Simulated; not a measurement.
# Y_Al (0) in a 54-atom cell of AlN (F-43m), part 2 of 2

Aim: the structure, spin and electronic states of Y_Al in AlN (F-43m) with charge 0. The model is a cell of 54 host atoms with 1 Al taken out and 1 Y put in.

Plane-wave PAW DFT, r2SCAN; relaxation and single points of a defect supercell.

So far: Set-up; Geometry, r2SCAN.

## Step 3: Single point on the relaxed structure

Level of this step: plane-wave PAW DFT, r2SCAN; single point of a neutral defect supercell on the structure relaxed with r2SCAN; PAW set soft_1.

Defect states can disperse in a cell of this size, so the energy is taken again at a 2×2×2 shifted mesh, on the relaxed structure. This run also reports how far each state near the gap is spread.

The sampling is now a 2×2×2 shifted mesh.

Contents of q0.point/input.yaml:

```yaml
crystal:
  checkpoint: "../q0.relax.run"
  host: checkpoint
basis:
  ecutwfc: 500
  xc_grid: 2
hamiltonian:
  xc: r2scan
  pseudopotentials: { kind: paw, paw: { folder: soft_1 } }
kpoints:
  mp_grid: { grid: [2, 2, 2], shift: [0.5, 0.5, 0.5] }
scf:
  occupations: { method: fermi_dirac, width: 0.01 }
  max_iter: 60
output:
  forces: true
  eigenvalues: true
  charged_corrections:
    epsilon: 4.64
    static_epsilon: 8.51
    defect_position: [0.333333, 0.666667, 0.666667]
  eigenstates: { localisation: true }
  populations: true
  band_densities: [{ bands: [v1, v1] }, { bands: [c1, c1] }]
  write_density: true
  write_potential: true
  volumetric_format: npy
checkpoint:
  read: "../q0.relax.run"
  write: "../q0.point.run"
  compress: false
  write_wavefunctions: false
  write_every: 100000
```

Started as:

```
dft run input.yaml --threads 4 --pin off --max-ram 7536MiB --backend cpu --events-out ev --progress --plain --runs-dir out
```

Numbers of over 12 decimals in the logs are rounded to 6 here.

Output:

```text
[...]
crystal.checkpoint: the structure is that of <dir>, a `relax` run, at its step 8: its result, under r2scan at a charge of 0 e; 54 atoms read, 0 with a starting moment; crystal.structure_sha256 for this input is
[...]
Crystal: 54 atoms, lattice volume = 563.102 Å³
Basis set: ecut = 500 eV, 14331 PW (Γ), exchange–correlation on 144×144×144 points (8 copies of the dense FFT grid, shifted against one another)
Bands: 166, of which v1, the nominal top of the filled ones, is band 112 counted from 1 (111 counted from 0)
Symmetry: 1 space group operations
[...]
k-points: 4 of 8 (time reversal used)
[...]
SCF iter   7: F=-28385.045122 eV  HF=-28385.045122 eV  |F-HF|=7.56e-9  |Δ(HF+E_count)|=   1.93e-8  Δρ=1.65e-6  dr2=1.45e-8  dr2_τ=2.27e-9  ethr=4.46e-11  ⟨swp⟩=12.0  Hψ=4138  notcnv=0
SCF 1 converged in 7 iterations: F = -28385.045122 eV  dr2 = 1.45e-8
[...]
SCF converged after 7 iterations
Free energy (F): -28385.045122 eV
[...]
Internal energy: -28385.045122 eV  (E = F + TS)
E sigma→0 (E₀):  -28385.045122 eV
Fermi energy:    9.380976 eV
[...]
--- Forces (eV/Å), atoms counted from 1 ---
  atom   1  Al     0.04097103     0.04960544     0.04786842
  atom   2  N     -0.04316326    -0.04660306    -0.04309517
  [... 10 atoms left out ...]
  atom  13  Al     0.05028540     0.00915601     0.01812863
  [... 4 atoms left out ...]
  atom  18  N     -0.08918450    -0.06557373    -0.06385686
  [... 6 atoms left out ...]
  atom  25  Al     0.01023880     0.04651591     0.02149544
  [... 4 atoms left out ...]
  atom  30  N     -0.06030867    -0.08961949    -0.06511651
  atom  31  Al     0.05985944     0.05928141     0.01120404
  [... 2 atoms left out ...]
  atom  34  N     -0.05924516    -0.05865810    -0.09115107
  atom  35  Y      0.18717992     0.19166878     0.19153520
  atom  36  N     -0.13185200    -0.13128347    -0.13331771
  [... 10 atoms left out ...]
  atom  47  Al     0.01720238     0.04706534     0.01060345
  [... 5 atoms left out ...]
  atom  53  Al     0.01041562     0.05521321     0.05791864
  [... 1 atom left out ...]
  max |Σ_I F_I| component: 2.45e-2 eV/Å
--- Band table (eV) ---
[...]
[... further k-points left out ...]
--- Löwdin populations: 54 sites ---
  site symbol       q [e]
     0     Al      1.8902
     1      N      6.0443
  [... 10 atoms left out ...]
    12     Al      1.8940
  [... 4 atoms left out ...]
    17      N      5.9843
  [... 6 atoms left out ...]
    24     Al      1.8940
  [... 4 atoms left out ...]
    29      N      5.9844
    30     Al      1.8934
  [... 2 atoms left out ...]
    33      N      5.9845
    34      Y     10.0982
    35      N      5.9883
  [... 10 atoms left out ...]
    46     Al      1.8940
  [... 5 atoms left out ...]
    52     Al      1.8934
  [... 1 atom left out ...]
  spilling = 0.007702 (of n_electrons = 224.000000)
--- Band densities, each state counted as filled ---
  window                                       electrons  max residual (eV)  cut levels
  bands: [v1, v1]                               2.000000            8.1e-10           0
  bands: [c1, c1]                               2.000000             1.7e-4           0
```

It took 47 s on 4 threads of Arm Neoverse V1, shared host; peak memory 2.6 GiB; 3.1 min of CPU time.

In the SCF lines HF is the Harris–Foulkes energy and dr2 the Hartree energy of the density residual, in eV; the loop may stop once dr2 is under the threshold and the program's other checks hold. Hψ counts applications of the Hamiltonian.

Under r2SCAN at a 2×2×2 shifted mesh the largest force component on this structure is 0.19 eV/Å, so it isn't at rest in these settings.

From eigenstates.tsv, first k-point; energies on the run's zero. The participation number counts the atoms that a state is spread over, of 54; bands count from 0.

| spin | band | energy (eV) | occupation | participation | largest share on | share |
| --- | --- | --- | --- | --- | --- | --- |
| both | 106 | 6.714 | 2.00 | 30.0 | N12 | 0.08 |
| both | 107 | 6.923 | 2.00 | 32.3 | N38 | 0.05 |
| both | 108 | 6.923 | 2.00 | 32.3 | N38 | 0.05 |
| both | 109 | 7.169 | 2.00 | 4.8 | N36 | 0.42 |
| both | 110 | 7.306 | 2.00 | 6.7 | N18 | 0.29 |
| both | 111 | 7.310 | 2.00 | 6.7 | N34 | 0.33 |
| both | 112 | 11.995 | 0.00 | 42.9 | Y35 | 0.07 |
| both | 113 | 12.125 | 0.00 | 45.2 | Y35 | 0.07 |
| both | 114 | 12.126 | 0.00 | 45.2 | Y35 | 0.07 |
| both | 115 | 12.331 | 0.00 | 53.0 | N10 | 0.03 |
| both | 116 | 12.743 | 0.00 | 36.2 | Y35 | 0.09 |

Under r2SCAN at the first k-point of a 2×2×2 shifted mesh, the highest filled state is spread over 7 of 54 atoms, and the lowest empty one, 4.68 eV above it, is spread over 43 of 54 atoms.

Valence electrons by atom (Löwdin), nearest atoms first, with the excess over far atoms of the same element, which can also hold differences between inequivalent host sites (the log counts sites from 0):

| atom | distance from the centre (Å) | electrons | excess |
| --- | --- | --- | --- |
| Y35 | 0.03 | 10.098 | - |
| N36 | 2.13 | 5.988 | -0.064 |
| N30 | 2.13 | 5.984 | -0.068 |
| N18 | 2.14 | 5.984 | -0.068 |
| N34 | 2.15 | 5.984 | -0.068 |
| Al31 | 3.12 | 1.893 | 0.008 |
| Al25 | 3.12 | 1.894 | 0.008 |
| Al13 | 3.13 | 1.894 | 0.008 |

Smooth density of the highest filled band in the ac plane at fractional y = 0.667, through the centre, with atoms of Al and Y within 0.45 Å of it.

Ten steps, logarithmic in the rise over the least value, from '0' (0.00 × 1e-2 Å⁻³) to '9' (8.22 × 1e-2 Å⁻³), each cell a mean:
```
00000000001232200001223211
32110000122111100010111123
54332111123321001221100135
65664333224442112333220135
55787567532443212344342135
43688679962233311333344213
21478769974212210122134311
00256655667631110001012320
00134432479852100000001110
00001211357753100000000000
01100013577753100000000000
01210013689975300011000000
00222002579997420012100000
00022101246887421012100000
00001110012455421001100000
00000000003566541000000000
00000000002466642000000000
00000001232234431233200000
00000001345421111455420000
00110000145642002466521000
00110000014553212456532100
00110000012332211233455420
00110000013442100001466530
00000000002443210001355530
```
Columns run along a (9.3 Å), rows up along c (9.3 Å). Atoms in or near the plane, at fractional coordinates: Al at (0.99, 0.00), Al at (0.00, 0.33), Al at (0.99, 0.67), Al at (0.33, 0.00), Al at (0.33, 0.33), Y at (0.33, 0.66), Al at (0.67, 0.00), Al at (0.67, 0.33), Al at (0.67, 0.67).

Smooth density of the lowest empty band in the ac plane at fractional y = 0.667, through the centre, with atoms of Al and Y within 0.45 Å of it.

Ten steps, logarithmic in the rise over the least value, from '0' (0.01 × 1e-2 Å⁻³) to '9' (3.03 × 1e-2 Å⁻³), each cell a mean:
```
14677777512455554213555543
34688888753456666423555555
43578888764456666533455655
53457888764345665543345565
54335677654334555543334555
43333576775333344433333445
23555588898545432223333222
04677688799766663013555430
14788877787677876414566654
33788988798678888634566665
43578998777678888743566666
53357888864467888753456665
44335788875346787653345555
33343467764334677642333444
21343335553333445432343322
01345542112455431013555431
11455665302555554114666654
32456666522556655324666665
53356666642455655433566666
54345666643345555432356666
54344566543334555443235666
43333345543333445433323455
22334332222333322223332222
03566664102444441013444320
```
Columns run along a (9.3 Å), rows up along c (9.3 Å). Atoms in or near the plane, at fractional coordinates: Al at (0.99, 0.00), Al at (0.00, 0.33), Al at (0.99, 0.67), Al at (0.33, 0.00), Al at (0.33, 0.33), Y at (0.33, 0.66), Al at (0.67, 0.00), Al at (0.67, 0.33), Al at (0.67, 0.67).

Electrostatic potential energy in the ac plane at fractional y = 0.667, through the centre, with atoms of Al and Y within 0.45 Å of it. With pseudopotentials it is smooth inside the atoms' cores, unlike the true potential.

Ten even steps from '0' (-19 eV) to '9' (16 eV), each cell a mean:
```
86367764685368744884478646
43357876443467874443478764
65567777655678887655678887
77777777777678878776778888
76677655677667766775477666
56677510136666643455456433
54677400002677536645666447
95477500000377637984677459
86367730000157754784477646
44367763000057775443477764
55577776532367777655677877
77678877776677778876778777
76457766777777766775477766
56546643457667643465456533
54666634545666535545666446
95477745984577637974677549
97357754795478754894477645
44357875454367874454467764
55567877654577887644577877
77678777776678878776777777
76457766676467766775477666
46546643356446633465456433
54666635754667536645666447
95478745994577637974677559
```
Columns run along a (9.3 Å; values clipped at the 3rd and 97th percentile), rows up along c (9.3 Å). Atoms in or near the plane, at fractional coordinates: Al at (0.99, 0.00), Al at (0.00, 0.33), Al at (0.99, 0.67), Al at (0.33, 0.00), Al at (0.33, 0.33), Y at (0.33, 0.66), Al at (0.67, 0.00), Al at (0.67, 0.33), Al at (0.67, 0.67).

From the caveats of place-levels on the r2SCAN run of this state at a 2×2×2 shifted mesh, each cut to its opening words:

- charge 0: its alignment with the host at atomic sites is doubtful: the mean over the far sites moves by +0.2223 eV from their farther parts to their nearer, more than [...]

## Step 4: What came out

```
charge                                                                 : 0
total moment                                                           : none, the run has no spin polarisation
energy gained in the first finished relaxation of this state as set up : 5.48 eV, from the randomly displaced start
largest displacement from the ideal sites                              : 0.25 Å
neighbours of Y35                                                      : N 2.13, N 2.13, N 2.13, N 2.15, Al 3.12, Al 3.12, Al 3.12, Al 3.14, Al 3.14, Al 3.14, Al 3.14, Al 3.14, Al 3.14, Al 3.15 Å
move of Y35 off its site                                               : 0.03 Å
highest filled state at the first k-point                              : spread over 7 of 54 atoms
lowest empty state at the first k-point                                : 4.68 eV above it, spread over 43 of 54 atoms
```

At charge 0 the cell relaxes by 5.48 eV from its start (a figure that depends in part on that start) in its first finished relaxation; after the last one (r2SCAN) atoms stand up to 0.25 Å from the ideal sites; at the first k-point the highest filled state is spread over 7 of 54 atoms and the lowest empty one lies 4.68 eV above it. place-levels (r2SCAN) holds charge 0 at 0 μB, and puts (+1/0) at 0.13 eV and (0/−1) at 4.58 eV (with band filling) above the valence top, with a gap of 3.92 eV. The energy fell by 5.482 eV from the randomly displaced start; against the sites as typed, N34 ends farthest off, by 0.25 Å, once the mean shift is taken out. What this leaves open: r2SCAN makes the gap too small and tends to spread out bound carriers; force components of up to 0.19 eV/Å remain in a run at the final settings.

[Logs are printed without paths, hosts, clocks, repeated set-up lines and the standing remarks that a program may print on its own settings, such as how far it seeks lower states.]

[Hosts, paths, dates, database ids (printed as entryN), source tags and the programs' standing remarks are cut or masked in the printed files.]

[A defect's name tells the site on which it was built; relaxed atoms can leave that site.]

[For some hosts the program warned that the k-mesh of the response run may be too coarse for force constants and the static dielectric constant; such warnings are not shown here.]
